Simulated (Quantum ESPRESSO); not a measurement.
# GaAs (F-43m): thermal conductivity from displaced supercells

Wanted: κ(T) of GaAs with its sensitivity to mesh, solver and scattering.

Experimental results on record:
- thermal conductivity 45 W/m/K near room temperature (given in “Combining the AFLOW GIBBS and Elastic Libraries to efficiently and robustly screen thermo-mechanical properties of solids”, 2017, arXiv:1611.05714)

Method: DFT LDA, scalar-relativistic, plane waves, GBRV ultrasoft pseudopotentials, in Quantum ESPRESSO 7.5.

### Step 1. The starting structure

It takes space group F-43m (No. 216, cubic). Conventional cell: a = 5.654 Å, b = 5.654 Å, c = 5.654 Å, α = 90.00°, β = 90.00°, γ = 90.00°. Ga has 4 As at 2.45 Å nearest. Nearest to As lie 4 Ga at 2.45 Å. Farther neighbours are not listed.

### Step 2. A first coarse run

A cheap single point shows whether the cell is a metal or an insulator and how far it is from rest; that sets the k-mesh and the occupations of what follows.

The input, probe.in:

```
 &control
    calculation='scf',
    prefix='x',
    outdir='./tmp',
    pseudo_dir='./pseudo',
    tprnfor=.true.,
    tstress=.true.,
    verbosity='high',
 /
 &system
    ibrav=0,
    nat=2,
    ntyp=2,
    ecutwfc=45.0,
    ecutrho=270.0,
    occupations='smearing',
    smearing='gaussian',
    degauss=0.01,
 /
 &electrons
    conv_thr=1.0d-07,
    mixing_beta=0.7,
    electron_maxstep=100,
 /
ATOMIC_SPECIES
 Ga     69.7230  Ga.upf
 As     74.9216  As.upf
CELL_PARAMETERS angstrom
     0.000000000    2.826850000    2.826850000
     2.826850000    0.000000000    2.826850000
     2.826850000    2.826850000    0.000000000
ATOMIC_POSITIONS crystal
 Ga     0.000000000   0.000000000   0.000000000
 As     0.250000000   0.250000000   0.250000000
K_POINTS automatic
 6 6 6 0 0 0
```

Started as:

```
$ OMP_NUM_THREADS=1 mpirun -n 8 pw.x -nk 8 -in probe.in > probe.out
```

What it wrote:

```text
Program PWSCF v.7.5

     This program is part of the open-source Quantum ESPRESSO suite
     for quantum simulation of materials; please cite
         "P. Giannozzi et al., J. Phys.:Condens. Matter 21 395502 (2009);
         "P. Giannozzi et al., J. Phys.:Condens. Matter 29 465901 (2017);
         "P. Giannozzi et al., J. Chem. Phys. 152 154105 (2020);
     in publications or presentations arising from this work. More details at

     Message from routine setup:
     using ibrav=0 with symmetry is DISCOURAGED, use correct ibrav instead

     G-vector sticks info
     --------------------
     sticks:   dense  smooth     PW     G-vecs:    dense   smooth      PW
     Sum        1069     703    211                22995    12387    2109

     Using Slab Decomposition

     bravais-lattice index     =            0
     lattice parameter (alat)  =       7.5547  a.u.
     unit-cell volume          =     304.8842 (a.u.)^3
     number of atoms/cell      =            2
     number of atomic types    =            2
     number of electrons       =        24.00
     number of Kohn-Sham states=           16
     kinetic-energy cutoff     =      45.0000  Ry
     charge density cutoff     =     270.0000  Ry
     scf convergence threshold =      1.0E-07
     mixing beta               =       0.7000
     number of iterations used =            8  plain     mixing
     Exchange-correlation= SLA  PZ   NOGX NOGC
                           (   1   1   0   0   0   0   0)

     celldm(1)=   7.554690  celldm(2)=   0.000000  celldm(3)=   0.000000
     celldm(4)=   0.000000  celldm(5)=   0.000000  celldm(6)=   0.000000

     crystal axes: (cart. coord. in units of alat)
               a(1) = (   0.000000   0.707107   0.707107 )
               a(2) = (   0.707107   0.000000   0.707107 )
               a(3) = (   0.707107   0.707107   0.000000 )

     reciprocal axes: (cart. coord. in units 2 pi/alat)
               b(1) = ( -0.707107  0.707107  0.707107 )
               b(2) = (  0.707107 -0.707107  0.707107 )
               b(3) = (  0.707107  0.707107 -0.707107 )

     PseudoPot. # 1 for Ga read from file:
     ./pseudo/Ga.upf
     Pseudo is Ultrasoft + core correction, Zval = 19.0
     Using radial grid of  871 points,  6 beta functions with:
                l(1) =   0
                l(2) =   0
                l(3) =   1
                l(4) =   1
                l(5) =   2
                l(6) =   2
     Q(r) pseudized with  8 coefficients,  rinner =    1.250   1.250   1.250
                                                       1.250   1.250

     PseudoPot. # 2 for As read from file:
     ./pseudo/As.upf
     Pseudo is Ultrasoft + core correction, Zval =  5.0
     Using radial grid of  875 points,  6 beta functions with:
                l(1) =   0
                l(2) =   0
                l(3) =   1
                l(4) =   1
                l(5) =   2
                l(6) =   2
     Q(r) pseudized with  8 coefficients,  rinner =    1.300   1.300   1.300
                                                       1.300   1.300

     atomic species   valence    mass     pseudopotential
     Ga               19.00    69.72300     Ga( 1.00)
     As                5.00    74.92160     As( 1.00)

     24 Sym. Ops. (no inversion) found

                                    s                        frac. trans.

      isym =  1     identity

 cryst.   s( 1) = (     1          0          0      )
                  (     0          1          0      )
                  (     0          0          1      )

 cart.    s( 1) = (  1.0000000 -0.0000000  0.0000000 )
                  ( -0.0000000  1.0000000  0.0000000 )
                  ( -0.0000000  0.0000000  1.0000000 )

      isym =  2     180 deg rotation - cart. axis [0,0,1]

 cryst.   s( 2) = (     0          1         -1      )
                  (     1          0         -1      )
                  (     0          0         -1      )

 cart.    s( 2) = ( -1.0000000  0.0000000  0.0000000 )
                  (  0.0000000 -1.0000000  0.0000000 )
                  (  0.0000000 -0.0000000  1.0000000 )

      isym =  3     180 deg rotation - cart. axis [0,1,0]

 cryst.   s( 3) = (     0         -1          1      )
                  (     0         -1          0      )
                  (     1         -1          0      )

 cart.    s( 3) = ( -1.0000000 -0.0000000 -0.0000000 )
                  (  0.0000000  1.0000000 -0.0000000 )
                  (  0.0000000  0.0000000 -1.0000000 )

      isym =  4     180 deg rotation - cart. axis [1,0,0]

 cryst.   s( 4) = (    -1          0          0      )
                  (    -1          0          1      )
                  (    -1          1          0      )

 cart.    s( 4) = (  1.0000000  0.0000000 -0.0000000 )
                  ( -0.0000000 -1.0000000 -0.0000000 )
                  ( -0.0000000 -0.0000000 -1.0000000 )

      isym =  5     120 deg rotation - cart. axis [-1,-1,-1]

 cryst.   s( 5) = (     0          0          1      )
[...]
cart.    s( 5) = (  0.0000000  1.0000000 -0.0000000 )
[...]
isym =  6     120 deg rotation - cart. axis [-1,1,1]

 cryst.   s( 6) = (     1         -1          0      )
[...]
cart.    s( 6) = ( -0.0000000 -1.0000000 -0.0000000 )
[...]
isym =  7     120 deg rotation - cart. axis [1,1,-1]

 cryst.   s( 7) = (    -1          1          0      )
[...]
cart.    s( 7) = ( -0.0000000  1.0000000  0.0000000 )
[...]
isym =  8     120 deg rotation - cart. axis [1,-1,1]

 cryst.   s( 8) = (     0          0         -1      )
[...]
cart.    s( 8) = (  0.0000000 -1.0000000  0.0000000 )
[...]
isym =  9     120 deg rotation - cart. axis [1,1,1]

 cryst.   s( 9) = (     0          1          0      )
[...]
cart.    s( 9) = ( -0.0000000  0.0000000  1.0000000 )
[...]
isym = 10     120 deg rotation - cart. axis [-1,1,-1]

 cryst.   s(10) = (    -1          0          1      )
[...]
cart.    s(10) = (  0.0000000 -0.0000000  1.0000000 )
[...]
isym = 11     120 deg rotation - cart. axis [1,-1,-1]

 cryst.   s(11) = (     1          0         -1      )
[...]
cart.    s(11) = (  0.0000000  0.0000000 -1.0000000 )
[...]
isym = 12     120 deg rotation - cart. axis [-1,-1,1]

 cryst.   s(12) = (     0         -1          0      )
[...]
-86.9817 -86.9813 -86.9813  -7.8888  -7.8601  -7.8601  -7.7864  -7.7864
    -5.4876   4.1948   6.5990   6.5990   8.4639  11.2083  11.2083  11.5535

     occupation numbers
     1.0000   1.0000   1.0000   1.0000   1.0000   1.0000   1.0000   1.0000
     1.0000   1.0000   1.0000   1.0000   0.0000   0.0000   0.0000   0.0000

          k = 0.2357 0.2357-0.2357 (  1540 PWs)   bands (ev):

   -86.9819 -86.9813 -86.9813  -7.9283  -7.8502  -7.8502  -7.7845  -7.7845
    -4.6593   1.5348   6.0512   6.0512   8.0395  11.6266  11.6266  14.0772

     occupation numbers
     1.0000   1.0000   1.0000   1.0000   1.0000   1.0000   1.0000   1.0000
     1.0000   1.0000   1.0000   1.0000   0.0000   0.0000   0.0000   0.0000

          k =-0.3536-0.3536 0.3536 (  1538 PWs)   bands (ev):

   -86.9816 -86.9814 -86.9814  -7.9461  -7.8466  -7.8466  -7.7822  -7.7822
    -4.0414   0.2754   5.8361   5.8361   7.8195  11.5651  11.5651  14.5692

     occupation numbers
     1.0000   1.0000   1.0000   1.0000   1.0000   1.0000   1.0000   1.0000
     1.0000   1.0000   1.0000   1.0000   0.0000   0.0000   0.0000   0.0000

          k = 0.2357 0.0000-0.0000 (  1531 PWs)   bands (ev):

[...]
occupation numbers
[...]
k = 0.3536 0.1179-0.1179 (  1549 PWs)   bands (ev):

[...]
occupation numbers
[...]
k =-0.2357-0.4714 0.4714 (  1555 PWs)   bands (ev):

[...]
occupation numbers
[...]
k =-0.1179-0.3536 0.3536 (  1557 PWs)   bands (ev):

[...]
occupation numbers
[...]
k = 0.0000-0.2357 0.2357 (  1558 PWs)   bands (ev):

[...]
occupation numbers
[...]
k = 0.4714 0.0000-0.0000 (  1580 PWs)   bands (ev):

[...]
occupation numbers
[...]
k =-0.1179-0.5893 0.5893 (  1567 PWs)   bands (ev):

[...]
occupation numbers
[...]
k =-0.0000-0.4714 0.4714 (  1550 PWs)   bands (ev):

[...]
occupation numbers
[...]
k =-0.7071 0.0000 0.0000 (  1588 PWs)   bands (ev):

[...]
occupation numbers
[...]
k =-0.2357-0.4714 0.7071 (  1564 PWs)   bands (ev):

[...]
occupation numbers
[...]
k =-0.1179-0.3536 0.5893 (  1556 PWs)   bands (ev):

   -86.9819 -86.9817 -86.9816  -7.9594  -7.8383  -7.8268  -7.7943  -7.7824
    -3.4906   0.4128   3.2873   4.5045  10.4897  11.2389  13.0966  14.2994

     occupation numbers
     1.0000   1.0000   1.0000   1.0000   1.0000   1.0000   1.0000   1.0000
     1.0000   1.0000   1.0000   1.0000   0.0000   0.0000   0.0000   0.0000

          k =-0.7071 0.2357 0.0000 (  1558 PWs)   bands (ev):

   -86.9819 -86.9818 -86.9815  -7.9684  -7.8302  -7.8205  -7.8014  -7.7788
    -3.2573   0.2211   3.6114   3.7507  10.1504  10.3375  14.0016  14.3003

     occupation numbers
     1.0000   1.0000   1.0000   1.0000   1.0000   1.0000   1.0000   1.0000
     1.0000   1.0000   1.0000   1.0000   0.0000   0.0000   0.0000   0.0000

     the Fermi energy is     7.1529 ev

!    total energy              =    -454.82399055 Ry
     estimated scf accuracy    <       0.00000005 Ry
     smearing contrib. (-TS)   =      -0.00002925 Ry
     internal energy E=F+TS    =    -454.82396131 Ry

     The total energy is F=E-TS. E is the sum of the following terms:
     one-electron contribution =    -407.25049456 Ry
     hartree contribution      =     211.21272467 Ry
     xc contribution           =     -78.87842621 Ry
     ewald contribution        =    -179.90776521 Ry

     convergence has been achieved in  10 iterations

     Forces acting on atoms (cartesian axes, Ry/au):

     atom    1 type  1   force =    -0.00000000   -0.00000000   -0.00000000
     atom    2 type  2   force =     0.00000000    0.00000000    0.00000000
     The non-local contrib.  to forces
     atom    1 type  1   force =    -0.00000000   -0.00000000    0.00000000
     atom    2 type  2   force =     0.00000000    0.00000000   -0.00000000
     The ionic contribution  to forces
     atom    1 type  1   force =     0.00000000    0.00000000    0.00000000
     atom    2 type  2   force =    -0.00000000   -0.00000000   -0.00000000
     The local contribution  to forces
     atom    1 type  1   force =     0.00000000    0.00000000   -0.00000000
     atom    2 type  2   force =    -0.00000000   -0.00000000   -0.00000000
     The core correction contribution to forces
     atom    1 type  1   force =    -0.00000000   -0.00000000   -0.00000000
     atom    2 type  2   force =     0.00000000    0.00000000    0.00000000
     The Hubbard contrib.    to forces
     atom    1 type  1   force =     0.00000000    0.00000000    0.00000000
     atom    2 type  2   force =     0.00000000    0.00000000    0.00000000
     The SCF correction term to forces
     atom    1 type  1   force =     0.00000000   -0.00000000    0.00000000
     atom    2 type  2   force =     0.00000000   -0.00000000   -0.00000000

     Total force =     0.000000     Total SCF correction =     0.000000

     Computing stress (Cartesian axis) and pressure

          total   stress  (Ry/bohr**3)                   (kbar)     P=      -24.09
  -0.00016379   0.00000000   0.00000000          -24.09        0.00        0.00
   0.00000000  -0.00016379  -0.00000000            0.00      -24.09       -0.00
   0.00000000   0.00000000  -0.00016379            0.00        0.00      -24.09

     kinetic stress (kbar)   8799.52      0.00     -0.00
                                0.00   8799.52      0.00
                               -0.00     -0.00   8799.52

     local   stress (kbar)  -8063.44     -0.00     -0.00
                               -0.00  -8063.44     -0.00
                               -0.00     -0.00  -8063.44

     nonloc. stress (kbar)   1476.09      0.00     -0.00
                                0.00   1476.09      0.00
                               -0.00      0.00   1476.09

     hartree stress (kbar)  33969.69      0.00      0.00
                                0.00  33969.69      0.00
                                0.00      0.00  33969.69

     exc-cor stress (kbar)   9916.83      0.00      0.00
                                0.00   9916.83      0.00
                                0.00      0.00   9916.83

     corecor stress (kbar) -17187.93     -0.00      0.00
                               -0.00 -17187.93      0.00
                                0.00      0.00 -17187.93

     ewald   stress (kbar) -28934.86      0.00      0.00
                                0.00 -28934.86      0.00
                                0.00      0.00 -28934.86

     hubbard stress (kbar)      0.00      0.00      0.00
                                0.00      0.00      0.00
                                0.00      0.00      0.00

     DFT-D   stress (kbar)      0.00      0.00      0.00
[...]
XDM     stress (kbar)      0.00      0.00      0.00
[...]
dft-nl  stress (kbar)      0.00      0.00      0.00
                                0.00      0.00      0.00
                                0.00      0.00      0.00

     TS-vdW  stress (kbar)      0.00      0.00      0.00
                                0.00      0.00      0.00
                                0.00      0.00      0.00

     MDB     stress (kbar)      0.00      0.00      0.00
                                0.00      0.00      0.00
                                0.00      0.00      0.00

     3D-RISM stress (kbar)      0.00      0.00      0.00
                                0.00      0.00      0.00
                                0.00      0.00      0.00

     Writing all to output data dir ./tmp/x.save/ :
     XML data file, charge density, pseudopotentials, collected wavefunctions

   JOB DONE.
```

The job ended after 2.5 s (8 MPI ranks of Arm Neoverse V2, shared host).

Numbers from this step:

```yaml
volume_per_atom: 22.59 Å³
pressure: -2.409 GPa
gap_on_the_k_mesh: 0.2850 eV
```

The start is under -2.4 GPa at this level and looks like an insulator or semiconductor on this mesh.

(Part 1 of 4 ends here.)

[Logs are printed without paths, hosts, clocks, repeated set-up lines and the standing remarks that a program may print on its own settings, such as how far it seeks lower states.]

[Hosts, paths, dates, database ids (printed as entryN), source tags and the programs' standing remarks are cut or masked in the printed files.]

[A step with changed settings may run another functional than the one named; its input shows which.]

[Of the runs on displaced cells, only some may be shown.]
